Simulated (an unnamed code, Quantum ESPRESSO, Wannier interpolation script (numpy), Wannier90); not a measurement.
# ZnAg: spin Hall conductivity from Wannier functions, part 2 of 2

Aim: the intrinsic spin Hall conductivity of ZnAg and its change with filling.

unnamed code; PBE, plane waves, spinors with spin–orbit coupling; Wannier interpolation.

So far. Step 2 (The state with spin–orbit coupling): The run, held to time reversal, converged; its Fermi energy lies at 15.05 eV on this program's zero.

### 5. Another try

Level of this step: Wannier interpolation of PBE plane-wave DFT on spinors with spin-orbit coupling, PAW potentials; rigid bands, intrinsic parts (Wannier interpolation script (numpy)).

One choice of the model is changed to see whether the results hang on it: a higher frozen window.

berry.in

```
seed = w
model = projections
fermi_energy = 15.04835
temperature = 100
threads = 4
electrons = 23
meshes = 20 20 12  45 45 27
reduce_mesh = true
outer_window = 5.24 52.91
subspace_iterations = 15
spread_steps = 150
start = atomic
l_leaves_out = 2 5  # p shells of the metals
broadening = 0.1
frozen_window = 5.24 21.05
bands_file = bands.tsv
path = 0 0 0  -0.5 0.5 0  -0.36369312 0.63630688 0  0.36369312 0.36369312 0  0 0 0  0 0 0.5
check_window = 1.5
```

Started as:

```bash
python berry.py berry.in
```

What it wrote:

```text
Wannier interpolation of Berry-phase quantities

 bands 82, functions 36, k-points 75 (5 5 3), neighbours 8
 states in the outer window: 64 to 72; frozen: 24 to 30
 subspace: Omega_I = 23.1932 A^2 after 15 iterations; least singular value of the projections 8.56e-02; spread descent 25 steps; share on the trial orbitals 0.9923
 total spread 37.5725 A^2
   n      centre (A)                     spread (A^2)
   1    1.5508    0.0000    2.2146     1.5136
   2    1.5508    0.0000    2.2146     1.5136
   3    1.5508    0.0000    2.2146     1.5854
   4    1.5508    0.0000    2.2146     1.5854
   5    1.5508    0.0000    2.2146     1.6865
   6    1.5508    0.0000    2.2146     1.6865
[...]
sums are averaged over 16 operations of the point group (8 with time reversal)
 Fermi level of the model for 23 electrons at 100 K: 14.8024 eV (-246 meV from the typed one)

 bands on the path within 1.5 eV of the Fermi level: miss against the run's own, r.m.s. 103.3 meV, largest 603 meV (274 levels)
 model ready after 9 s

 anomalous Hall conductivity at the Fermi level (S/cm)
   mesh            T = 0: yz          zx          xy    |  T: yz          zx          xy       seconds   points summed
   20   20   12          0.0         0.0         0.0  |         0.0         0.0         0.0       7.4      4800
   45   45   27          0.0         0.0         0.0  |         0.0         0.0         0.0      13.8      9375
 mesh 20 20 12: spin Hall z:xy x:yz y:zx      42.9      27.6      32.0; orbital     275.4     134.6     637.9; Nernst   0.000   0.000   0.000
 mesh 45 45 27: spin Hall z:xy x:yz y:zx      50.3      26.0      32.4; orbital     265.7     127.3     627.1; Nernst   0.000   0.000   0.000
 largest part removed by the averaging on the shifted mesh 20 20 12 (noise of model and mesh): ahc 0, shc 3, ohc 55

 at the Fermi level, T = 100 K: states below 23.009, density of states 0.559 /eV a cell
[...]
plasma energies xx yy zz (eV):    7.688    8.734    9.696
[...]
spin Hall conductivity ((hbar/e) S/cm); rows current, columns field
   x         0.0        0.0        0.0
             0.0        0.0       26.0
             0.0      -24.8        0.0
   y         0.0        0.0      -31.8
             0.0        0.0        0.0
            32.4        0.0        0.0
   z         0.0       50.3        0.0
           -49.3        0.0        0.0
             0.0        0.0        0.0
 orbital (atom-centred) Hall conductivity ((hbar/e) S/cm); rows current, columns field
   x         0.0        0.0        0.0
             0.0        0.0      127.3
             0.0     -551.5        0.0
   y         0.0        0.0     -141.7
             0.0        0.0        0.0
           627.1        0.0        0.0
   z         0.0      265.7        0.0
          -128.3        0.0        0.0
             0.0        0.0        0.0
[...]
done after 30 s
```

The job ended after 31 s (4 threads of Intel Xeon Platinum 8488C (Sapphire Rapids), shared host; peak memory 0.38 GiB; 81 s of CPU time).

Read from the output:

```
gauge-invariant spread                             : 23.19 Å²
miss along the path near the Fermi energy, r.m.s.  : 0.1033 eV
miss along the path near the Fermi energy, largest : 0.6027 eV
total spread                                       : 37.57 Å²
```

The miss along the path goes from 71 to 103 meV r.m.s. That is beyond the limits, so its sums don't count.

### 6. A changed input

One choice of the model is changed to see whether the results hang on it: a narrow outer window.

Changes to berry.in since step 5:

```diff
@@ -8,3 +8,3 @@
 reduce_mesh = true
-outer_window = 5.24 52.91
+frozen_window = 5.24 18.05
 subspace_iterations = 15
@@ -14,3 +14,3 @@
 broadening = 0.1
-frozen_window = 5.24 21.05
+outer_window = 5.24 33.80
 bands_file = bands.tsv
```

Started as:

```bash
python berry.py berry.in
```

What it wrote:

```text
Wannier interpolation of Berry-phase quantities

 bands 82, functions 36, k-points 75 (5 5 3), neighbours 8
 states in the outer window: 36 to 42; frozen: 22 to 26
 subspace: Omega_I = 33.0462 A^2 after 15 iterations; least singular value of the projections 2.87e-12; spread descent 91 steps; share on the trial orbitals 0.9970
 total spread 53.0001 A^2
   n      centre (A)                     spread (A^2)
   1    1.5469   -0.0009    2.2134     1.5347
   2    1.5490   -0.0010    2.2176     1.5343
   3    1.5506   -0.0001    2.2193     2.6919
   4    1.5510    0.0001    2.2092     2.7068
   5    1.5632   -0.0056    2.2131     2.6839
   6    1.5511    0.0163    2.2170     2.6353
[...]
sums are averaged over 16 operations of the point group (8 with time reversal)
 Fermi level of the model for 23 electrons at 100 K: 14.8763 eV (-172 meV from the typed one)

 bands on the path within 1.5 eV of the Fermi level: miss against the run's own, r.m.s. 161.9 meV, largest 506 meV (273 levels)
 model ready after 17 s

 anomalous Hall conductivity at the Fermi level (S/cm)
   mesh            T = 0: yz          zx          xy    |  T: yz          zx          xy       seconds   points summed
   20   20   12          0.0         0.0         0.0  |         0.0         0.0         0.0       7.6      4800
   45   45   27          0.0         0.0         0.0  |         0.0         0.0         0.0      14.4      9375
 mesh 20 20 12: spin Hall z:xy x:yz y:zx     -35.6      75.6      42.2; orbital     454.4     314.3     832.3; Nernst   0.000   0.000   0.000
 mesh 45 45 27: spin Hall z:xy x:yz y:zx      36.2      48.8     -90.5; orbital     443.1     307.7     868.9; Nernst   0.000   0.000   0.000
 largest part removed by the averaging on the shifted mesh 20 20 12 (noise of model and mesh): ahc 15, shc 136, ohc 72

 at the Fermi level, T = 100 K: states below 22.987, density of states 0.608 /eV a cell
[...]
plasma energies xx yy zz (eV):    9.017    9.454    9.244
[...]
spin Hall conductivity ((hbar/e) S/cm); rows current, columns field
   x         0.0        0.0        0.0
             0.0        0.0       48.8
             0.0     -123.5        0.0
   y         0.0        0.0      -28.0
             0.0        0.0        0.0
           -90.5        0.0        0.0
   z         0.0       36.2        0.0
            41.5        0.0        0.0
             0.0        0.0        0.0
 orbital (atom-centred) Hall conductivity ((hbar/e) S/cm); rows current, columns field
   x         0.0        0.0        0.0
             0.0        0.0      307.7
             0.0     -751.8        0.0
   y         0.0        0.0     -370.9
             0.0        0.0        0.0
           868.9        0.0        0.0
   z         0.0      443.1        0.0
          -323.2        0.0        0.0
             0.0        0.0        0.0
[...]
done after 39 s
```

Run time: 40 s. Hardware: 4 threads; peak memory 0.4 GiB.

Numbers from this step:

```yaml
gauge_invariant_spread: 33.05 Å²
miss_along_the_path_near_the_fermi_energy_r_m_s: 0.1619 eV
miss_along_the_path_near_the_fermi_energy_largest: 0.5060 eV
total_spread: 53.00 Å²
```

The miss along the path goes from 71 to 162 meV r.m.s. That is beyond the limits, so its sums don't count.

### 7. Summary of results

```
Hall conductivities : none obtained
```

What this shows: No Hall value is taken from this chain: the model missed its limits, as told above.

[Logs and program files are shortened in this print: banners, set-up blocks, solver, clock and traceback lines can be left out without a mark of their own.]

[Logs are printed without paths, hosts, clocks, repeated set-up lines and the standing remarks that a program may print on its own settings, such as how far it seeks lower states.]

[Hosts, paths, dates, database ids (printed as entryN), source tags and the programs' standing remarks are cut or masked in the printed files.]

[Where a cell is said to come from a database of computed structures, the database is the Materials Project.]

[Lattice constants of own cells that a recipe calls measured were typed without a cited source.]

[This study's Quantum ESPRESSO runs used version 7.5.]
